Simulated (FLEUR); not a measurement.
# Collinear magnetic orders of PrTl with FLEUR, part 3 of 3

Wanted: the moments of PrTl and the energy of each order that was tried.

FLEUR MaX-R8.1; PBE with U = 6.7 eV, J = 0.7 eV on Pr f; all-electron FLAPW, Dirac cores, scalar-relativistic bands.

So far. Step 2 (Order 1, typed as ferro +): After 32 cycles the largest moment stands at 2.03 μB. Step 3 (Run 2 (antiferro q=(0,0,1/2) +-)): It lies 1746 meV a seeded atom under the first start (under a U so large a difference can come mostly from another filling of the orbitals), and its largest moment is 2.14 μB against 2.03 μB.

### Step 5. A faulty input

A slip in the input shows what the program catches and what it lets pass.

inp.xml reads:

```
<?xml version="1.0" encoding="UTF-8" standalone="no"?>
<fleurInput fleurInputVersion="0.39">
   <comment>
      PrTl
   </comment>
   <calculationSetup>
      <cutoffs Kmax="3.6" Gmax="10.8" GmaxXC="10.8" numbands="0"/>
      <scfLoop itmax="75" minDistance="0.0001" maxIterBroyd="15" imix="Anderson" alpha="0.05" precondParam="0.0" spinf="2.0" sdNocoIR="T"/>
      <coreElectrons ctail="T" frcor="F" kcrel="0" coretail_lmax="0"/>
      <xcFunctional name="pbe" relativisticCorrections="F"/>
      <magnetism jspins="2" fixed_moment="40.0"/>
      <soc l_soc="F" theta="0.0" phi="0.0" spav="F"/>
      <expertModes spex="0" secvar="F"/>
      <geometryOptimization l_f="F" forcealpha="1.0" forcemix="BFGS" epsdisp="0.00001" epsforce="0.00001"/>
      <ldaU l_linMix="F" mixParam="0.05" spinf="1.0"/>
   </calculationSetup>
   <cell>
      <bzIntegration valenceElectrons="26.0" mode="hist" fermiSmearingEnergy="0.00183747">
         <kPointListSelection listName="default-1"/>
         <xi:include xmlns:xi="http://www.w3.org/2001/XInclude" href="kpts.xml"> </xi:include>
      </bzIntegration>
      <xi:include xmlns:xi="http://www.w3.org/2001/XInclude" href="sym.xml"> </xi:include>
      <bulkLattice scale="1.0">
         <bravaisMatrix>
            <row-1>    7.3994694391031723     0.0000000000000000     0.0000000000000000</row-1>
            <row-2>    0.0000000000000000     7.3994694391031723     0.0000000000000000</row-2>
            <row-3>    0.0000000000000000     0.0000000000000000     7.3994694391031723</row-3>
         </bravaisMatrix>
      </bulkLattice>
   </cell>
   <atomSpecies>
      <species name="Praseodymi2.000" element="Pr" atomicNumber="59">
         <mtSphere radius="2.8" gridPoints="925" logIncrement="0.014"/>
         <atomicCutoffs lmax="10" lnonsphr="8"/>
         <electronConfig flipSpins="F">
            <coreConfig>(1s1/2) (2s1/2) (2p1/2) (2p3/2) (3s1/2) (3p1/2) (3p3/2) (4s1/2) (3d3/2) (3d5/2) (4p1/2) (4p3/2) (4d3/2) (4d5/2)</coreConfig>
            <valenceConfig>(5s1/2) (5p1/2) (5p3/2) (6s1/2) (4f5/2) (4f7/2)</valenceConfig>
            <stateOccupation state="(4f5/2)" spinUp="0.7857142857143" spinDown="0.5"/>
            <stateOccupation state="(4f7/2)" spinUp="1.7142857142857" spinDown="0.0"/>
         </electronConfig>
         <energyParameters s="6" p="6" d="5" f="4"/>
         <ldaU l="3" U="6.7" J="0.7" l_amf="F"/>
         <lo type="SCLO" l="0" n="5" eDeriv="0"/>
         <lo type="SCLO" l="1" n="5" eDeriv="0"/>
      </species>
      <species name="Thallium (Tl)" element="Tl" atomicNumber="81">
         <mtSphere radius="2.8" gridPoints="925" logIncrement="0.015"/>
         <atomicCutoffs lmax="10" lnonsphr="8"/>
         <electronConfig flipSpins="F">
            <coreConfig>(1s1/2) (2s1/2) (2p1/2) (2p3/2) (3s1/2) (3p1/2) (3p3/2) (4s1/2) (3d3/2) (3d5/2) (4p1/2) (4p3/2) (5s1/2) (4d3/2) (4d5/2) (4f5/2) (4f7/2) (5p1/2) (5p3/2)</coreConfig>
            <valenceConfig>(6s1/2) (5d3/2) (5d5/2) (6p1/2) (6p3/2)</valenceConfig>
            <stateOccupation state="(6p1/2)" spinUp="0.166667" spinDown="0.166667"/>
            <stateOccupation state="(6p3/2)" spinUp="0.333333" spinDown="0.333333"/>
         </electronConfig>
         <energyParameters s="6" p="6" d="6" f="5"/>
         <lo type="SCLO" l="2" n="5" eDeriv="0"/>
      </species>
   </atomSpecies>
   <atomGroups>
      <atomGroup species="Praseodymi2.000">
         <relPos label="                   1">.0000000000 .0000000000 .0000000000</relPos>
         <force calculate="T" relaxXYZ="TTT"/>
      </atomGroup>
      <atomGroup species="Thallium (Tl)">
         <relPos label="                   2">1.000/2.000 1.000/2.000 1.000/2.000</relPos>
         <force calculate="T" relaxXYZ="TTT"/>
      </atomGroup>
   </atomGroups>
   <output dos="F" band="F" slice="F">
      <bandDOS minEnergy="-.5*Htr" maxEnergy="0.5*Htr" sigma="0.015" storeEVData="T"/>
      <plotting iplot="0" polar="F">
         <plot TwoD="T" vec1="  1.0  0.0  0.0" vec2="  0.0  1.0  0.0" vec3="  0.0  0.0  1.0" zero="  0.0  0.0  0.0" file="plot"/>
      </plotting>
      <moessbauerParams electricFieldGradient="F" isomerShift="F" coreHyperfine="F" valenceHyperfine="F"/>
   </output>
</fleurInput>
```

crystal.txt reads:

```
PrTl
&input film=F cartesian=F /
3.91563060000  0.00000000000  0.00000000000
0.00000000000  3.91563060000  0.00000000000
0.00000000000  0.00000000000  3.91563060000
1.8897261246
1.0 1.0 1.0

2
59 0.00000000000  0.00000000000  0.00000000000 : 2.000
81 0.50000000000  0.50000000000  0.50000000000

&kpt div1=6 div2=6 div3=6 gamma=T /
```

The run is started by

```
$ OMP_NUM_THREADS=1 inpgen -f crystal.txt > inpgen.log  # inp.xml is then edited as shown
$ OMP_NUM_THREADS=1 mpirun -n 4 fleur_MPI > fleur.log
```

The log of the run:

```text
[banner, memory and clock lines left out]
Welcome to FLEUR        (www.flapw.de)
      MaX-Release 8.1          (www.max-centre.eu)

 ========== k-point set info ==========
 Selected k-point list: default-1
 k-point list type: mesh
 6 x 6 x 6
 Number of k points: 20

 ------------Calculation Setup---------------------------
 Number of PE/node        :            4
 Number of OMP-threads    :            1
 k-points in parallel     :            4
 pe's per k-point         :            1
 No of k-point loops      :            5
 Eigenvalue solver        :       lapack
 Number of basis functions:          348
 Approximate size of matrices (H+S) per k-point:         0.002 GB
**************FLEUR-Error*****************
Error message: Not enough wavefunctions
Error occurred in subroutine: fermie
Error from PE:0/4
*****************************************

Memory (rank 0): 0.040 GB (peak 0.065 GB)
```

It took 3.8 s on 4 MPI ranks of Arm Neoverse V2, shared host; peak memory 0.15 GiB.

The input passed the program's checks, and the first cycle failed.

The program's message: “Not enough wavefunctions”

The fault in the input: a fixed moment that the cell can't hold.

The target is far beyond the moments that this cell's electrons form.

### Step 6. Ranking

Free energies are divided by the number of seeded atoms, so that cells of unlike size compare. Wavevectors q in the names are fractions of the primitive cell's reciprocal vectors.

Orders:

| start | final state | typed order kept | energy over the lowest (meV a seeded atom) | largest sphere moment (μB) | net moment (μB a primitive cell) | mesh matched | CPU time (s) |
| --- | --- | --- | --- | --- | --- | --- | --- |
| ferro + | ferromagnetic | yes | 1746 | 2.027 | 1.968 | yes | 97.24 |
| antiferro q=(0,0,1/2) +- | antiferromagnetic | yes | 0 | 2.135 | 0 | yes | 298.9 |

Eigenvalues of the occupation matrices of the first corrected atom:

| start | majority spin | minority spin |
| --- | --- | --- |
| ferro + | 0.98 0.35 0.35 0.35 0.00 0.00 0.00 | 0.00 0.00 0.00 0.00 0.00 0.00 0.00 |
| antiferro q=(0,0,1/2) +- | 0.98 0.98 0.01 0.01 0.00 0.00 0.00 | 0.00 0.00 0.00 0.00 0.00 0.00 0.00 |

### Step 7. Outcome

* moments, largest by run: 2.03, 2.14 μB
* spread of the energies: 1746 meV a seeded atom

What this shows: No order can be named lowest. Under a U these runs seem to end in unlike orbital states: the occupations of the corrected shell differ between them, or their energies lie too far apart for exchange. The differences are then no exchange energies. Open f shells have many stationary orbital fillings, so the state need not be the lowest, and spin-only moments miss the orbital part.

[Logs and program files are shortened in this print: banners, set-up blocks, solver, clock and traceback lines can be left out without a mark of their own.]

[Logs are printed without paths, hosts, clocks, repeated set-up lines and the standing remarks that a program may print on its own settings, such as how far it seeks lower states.]

[Hosts, paths, dates, database ids (printed as entryN), source tags and the programs' standing remarks are cut or masked in the printed files.]

[Where a cell is said to come from a database of computed structures, the database is the Materials Project.]
